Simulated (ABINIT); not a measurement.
Two runs on PbS (R3m).

```cif
data_structure
_symmetry_space_group_name_H-M 'P 1'
_symmetry_Int_Tables_number 1
_cell_length_a 4.2269
_cell_length_b 4.2269
_cell_length_c 4.2269
_cell_angle_alpha 59.975
_cell_angle_beta 59.975
_cell_angle_gamma 59.975
_cell_volume 53.37
loop_
_atom_site_label
_atom_site_type_symbol
_atom_site_fract_x
_atom_site_fract_y
_atom_site_fract_z
_atom_site_occupancy
Pb1 Pb 0.98057 0.98057 0.98057 1
S2 S 0.47504 0.47504 0.47504 1
```

The cell and positions are those that the Materials Project relaxed with its own functionals (PBE, PBE+U or r2SCAN), kept fixed. This is not the form that PbS usually takes at ambient conditions. Spin-orbit coupling is left out unless a run names it.

The first (ABINIT, G0W0 on LDA, norm-conserving files, 4×4×4 mesh, 78 bands, screening to 130.6 eV, Godby-Needs plasmon pole) moved the gap on the mesh from 0.33 eV to 0.70 eV.

What gap does the second give (ABINIT, evGW on LDA, norm-conserving files, 4×4×4 mesh, 78 bands, screening to 130.6 eV, Godby-Needs plasmon pole, carried to self-consistency)?

0.84 eV, that is +0.14 eV from the first. Updating W too weakens the screening and widens the gap further.

The 4×4×4 mesh is coarse for this cell, which bears on the long-range parts of exchange and screening.

Where an edge is built on 6p states of lead, bismuth or thallium, scalar-relativistic gaps usually stand too wide, by a few tenths to over one eV.

Measured cost of this study's runs, whether or not they are used above (ABINIT, LDA, PbS, 2 atoms, cutoff 32 Ha), all on 4 MPI ranks of Arm Neoverse V1, shared host:

| run | k-mesh | bands | screening cutoff | frequencies | runs | wall time |
| --- | --- | --- | --- | --- | --- | --- |
| SCF | 6×6×6 | – | – | – | 1 | 23 s |
| states at fixed density | 4×4×4 | 86 | – | – | 1 | 98 s |
| screening | 4×4×4 | 78 | 4.8 Ha | plasmon pole | 1 | 41 s |
| G0W0 self-energy | 4×4×4 | 78 | 4.8 Ha | plasmon pole | 1 | 8.8 s |
| screening, one cycle | 4×4×4 | 78 | 4.8 Ha | plasmon pole | 4 | 6.5 to 37 s each |
| evGW self-energy, one cycle | 4×4×4 | 78 | 4.8 Ha | plasmon pole | 2 | 2.9 min each |

Each time is that of one step. Some steps read the files of earlier runs, which need not all be listed here.

[Paths, hosts, dates, memory and timing lines, banners, echoed tables and standing remarks are left out of the program output.]

[Logs are printed without paths, hosts, clocks, repeated set-up lines and the standing remarks that a program may print on its own settings, such as how far it seeks lower states.]

[Runs of the session that timed out or met a known fault of the program may be left out.]

[Hosts, paths, dates, database ids (printed as entryN), source tags and the programs' standing remarks are cut or masked in the printed files.]

[G0W0 gaps are taken among the corrected bands and points alone; a level outside them can change the order at an edge.]

[Where the unnamed code stands beside ABINIT at settings called matched, ABINIT's density can come from a denser mesh and the files from another edition; pairs whose starting gaps differed by over 0.03 eV were left out, so agreement reads better than it is.]
